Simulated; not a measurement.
# Where Sr_i (8-fold void) puts its levels in the gap of SrO (Fm-3m), part 2 of 2

Wanted: the transition levels of a self-interstitial in SrO (Fm-3m), from a cell of 54 host atoms with 1 Sr put in.

Place-levels on r2SCAN runs: charge-transition levels and formation energies with image-charge correction and potential alignment at the atomic sites; PAW set soft_1.

So far. Step 3 (Placing the levels, r2SCAN): Under r2SCAN the gap is 3.80 eV, (+2/+1) 3.66, (+1/0) 3.82 (outside the gap), (0/−1) 3.80 (outside the gap) (with band filling) eV.

## (4) The same at the relaxations' own k-points

The relaxations' own energies give the levels at their sampling, for comparison.

Contents of levels.relax_mesh.yaml:

```yaml
host:
  run: host.relax.run
  levels_from: { run: edges.relax.run }
states: [qm1_M1.relax.run, q0.relax.run, qp1_M1.relax.run, qp2.relax.run, q0_M2.relax.run]
chemical_potentials:
  Sr:
    energy: -3555.131429
    dataset: "<sha256 of the dataset>"
```

Run with:

```
dft place-levels levels.relax_mesh.yaml -- --threads 8 --pin off --max-ram 15073MiB
```

Numbers of over 12 decimals in the logs are rounded to 6 here.

Log:

```text
(+2/+1) 3.712 eV above the valence edge, 0.087 eV under the conduction edge
(+1/0) 3.838 eV above the valence edge, in the conduction band
[...]
formation energy of charge +2: +0.002 eV with the Fermi level at the valence edge
formation energy of charge +1: +3.714 eV with the Fermi level at the valence edge
formation energy of charge 0: +7.552 eV with the Fermi level at the valence edge
formation energy of charge -1: +11.438 eV with the Fermi level at the valence edge
  edges by r2scan of host.levels_from (edges.relax.run), its mesh sampled to repeats of 32.84 Å (the valence edge +0.075 eV and the conduction edge -0.477 eV from those of the host's own run), gap 3.799 eV; the host is sampled to repeats of 10.95 Å
[... the lines on each state left out ...]
```

Run time: 0.32 s. Hardware: 8 threads of Arm Neoverse N1, shared host.

Levels between neighbouring charges, in eV above the valence top:

|  | gap (eV) | (+2/+1) | (+1/0) | (0/−1) |
| --- | --- | --- | --- | --- |
| one point at (¼, ¼, ¼) | 3.80 | 3.71 | 3.84 | 3.89 |
| a 2×2×2 shifted mesh | 3.80 | 3.66 | 3.82 | 3.80 |

Going from one point at (¼, ¼, ¼) to a 2×2×2 shifted mesh moves the levels that carry no band-filling term by up to 0.05 eV and formation energies against the elements by up to 0.11 eV; band-filling terms, which differ between samplings, are in these energies.

## (5) place-levels, PBEsol

PBEsol on the same structure is run to see how far the result rests on the functional, though not on the errors that semilocal functionals share; the sampling changes too, to one point at (¼, ¼, ¼), so differences hold both changes.

Contents of qm1_M1.pbesol/input.yaml:

```yaml
crystal:
  checkpoint: "../qm1_M1.relax.run"
  host: checkpoint
total_charge: -1
basis:
  ecutwfc: 420
  xc_grid: 2
hamiltonian:
  xc: pbesol
  pseudopotentials: { kind: paw, paw: { folder: soft_1 }, xc_functional: pbe }
kpoints:
  mp_grid: { grid: [1, 1, 1], shift: [0.25, 0.25, 0.25] }
magnetization:
  spin_polarized: true
  initial_magnetization: 1
  spin_locking: { lock_magnetization: hard }
scf:
  occupations: { method: fermi_dirac, width: 0.01 }
  max_iter: 80
output:
  forces: true
  eigenvalues: true
  charged_corrections:
    epsilon: 3.86
    static_epsilon: 21.43
    defect_position: [0.25, 0.25, 0.916667]
checkpoint:
  write: "../qm1_M1.pbesol.run"
  compress: false
  write_wavefunctions: false
  write_every: 100000
```

It took 60 s on 8 threads; peak memory 2.8 GiB; 6.9 min of CPU time.

Contents of levels.pbesol.yaml:

```yaml
host:
  run: host.pbesol.run
states: [qm1_M1.pbesol.run, q0.pbesol.run, qp1_M1.pbesol.run, qp2.pbesol.run, q0_M2.pbesol.run]
geometry_from:
  qm1_M1.pbesol.run: qm1_M1.relax.run
  q0.pbesol.run: q0.relax.run
  qp1_M1.pbesol.run: qp1_M1.relax.run
  qp2.pbesol.run: qp2.relax.run
  q0_M2.pbesol.run: q0_M2.relax.run
chemical_potentials:
  Sr:
    energy: -3492.234176
    dataset: "<sha256 of the dataset>"
```

Run with:

```
dft place-levels levels.pbesol.yaml -- --threads 8 --pin off --max-ram 15073MiB
```

Log:

```text
(+2/+1) 3.143 eV above the valence edge, 0.054 eV under the conduction edge
(+1/0) 3.270 eV above the valence edge, in the conduction band
[...]
formation energy of charge +2: -0.075 eV with the Fermi level at the valence edge
formation energy of charge +1: +3.067 eV with the Fermi level at the valence edge
formation energy of charge 0: +6.338 eV with the Fermi level at the valence edge
formation energy of charge -1: +9.656 eV with the Fermi level at the valence edge
  edges by pbesol, gap 3.197 eV; the host is sampled to repeats of 10.95 Å
[... the lines on each state left out ...]
```

The job ended after 0.45 s (8 threads).

Under PBEsol the gap is 3.20 eV, (+2/+1) 3.14, (+1/0) 3.27 (outside the gap), (0/−1) 3.32 (outside the gap) (with band filling) eV.

## (6) A changed set-up

In this try the input is made faulty on purpose, to show what that does.

Another version of the file is tried.

levels.try0.yaml is levels.point.yaml with these lines changed:

```diff
-states: [qm1_M1.point.run, q0.point.run, qp1_M1.point.run, qp2.point.run, q0_M2.point.run]
+states: [qm1_M1.relax.run, q0.point.run, qp1_M1.point.run, qp2.point.run, q0_M2.point.run]
-  qm1_M1.point.run: qm1_M1.relax.run
```

Run with:

```
dft place-levels levels.try0.yaml -- --threads 8 --pin off --max-ram 15073MiB
```

Log:

```text
Error: states: the states of charge -1 and +0 were not made alike: the mesh or its shifts (kpoints.further_shifts), scf.occupations
```

Wall time 0.8 s (8 threads of Arm Neoverse N1, shared host).

The change: a state from another k-mesh.

No levels were formed: the file was rejected.

## (7) The ladder

Levels between neighbouring charges, in eV above each run's own valence top:

|  | gap (eV) | (+2/+1) | (+1/0) | (0/−1) | CPU time a state at this stage (restarts are quicker than cold starts) |
| --- | --- | --- | --- | --- | --- |
| r2SCAN, 2×2×2 shifted mesh | 3.80 | 3.66 | 3.82 | 3.80 | 31 min |
| PBEsol on r2SCAN structures, (¼, ¼, ¼) | 3.20 | 3.14 | 3.27 | 3.32 | 4.8 min |

## (8) Summary of results

```json
{"gap of the host": "3.80 eV (r2SCAN)", "level (plus 2/plus 1)": "3.66 eV above the valence top", "level (plus 1/0)": "3.82 eV above the valence top, past the conduction bottom, not a change between lowest states", "level (0/minus 1)": "3.80 eV above the valence top, past the conduction bottom, not a change between lowest states (4.15 eV above the valence top without the band-filling term)", "lowest of the charges placed, just above the valence top (0.02 eV)": "+2", "lowest of the charges placed, just below the conduction bottom (0.02 eV)": "+1", "lowest formation energy at mid-gap of the charges run, O-rich": "9.80 eV", "lowest formation energy at mid-gap of the charges run, Sr-rich": "3.85 eV", "standing of these levels": "doubtful, see below"}
```

Of the charges placed (−1, 0, +1 and +2), the lowest changes at 3.66 eV (+2/+1) above the valence top, in a gap of 3.80 eV. A neutral run at a charged structure lies 0.07 eV below the neutral state placed. Unless it holds a band carrier, charge 0 isn't at its lowest here, and with that energy the steps would read (+1/0) 3.74 eV and (0/−1) 3.88 eV, which can change which charges are lowest. (+2/+1) lies nearer to a band edge than the share of the finite-size correction in it (0.73 eV), and that correction holds for a localised charge alone. (+2/+1) and (+1/0) lie 0.14 and 0.02 eV from a band edge, less than the doubt on such levels. Charges above +2 were not placed, so these runs say nothing of levels that involve them. States placed: +2 at 0 μB; +1 at 1 μB; 0 at 0 μB and 2 μB; −1 at 1 μB. Other spin states or structures, where not listed, weren't placed. The program finds carriers beyond a band edge of the host and adds a band-filling term at charge −1 (-0.35 eV); steps to such a charge show no bound level, and a defect level inside a band would be read the same way. Going from one point at (¼, ¼, ¼) to a 2×2×2 shifted mesh moves the levels that carry no band-filling term by up to 0.05 eV and formation energies against the elements by up to 0.11 eV; band-filling terms, which differ between samplings, are in these energies. The program doubts the alignment of potentials for at least one state, a sign that the cell is small. What this leaves open: r2SCAN makes the gap too small and tends to spread out bound carriers; where a gas molecule sets a chemical potential or the host's formation energy, its binding is uncorrected; force components of up to 0.21 eV/Å remain in a run at the final settings.

[Logs are printed without paths, hosts, clocks, repeated set-up lines and the standing remarks that a program may print on its own settings, such as how far it seeks lower states.]

[Hosts, paths, dates, database ids (printed as entryN), source tags and the programs' standing remarks are cut or masked in the printed files.]

[Where a table of states has a column of steps, it counts the stored structures, which are thinned; the runs took as many ionic steps or more.]

[A defect's name tells the site on which it was built; relaxed atoms can leave that site.]

[For some hosts the program warned that the k-mesh of the response run may be too coarse for force constants and the static dielectric constant; such warnings are not shown here.]
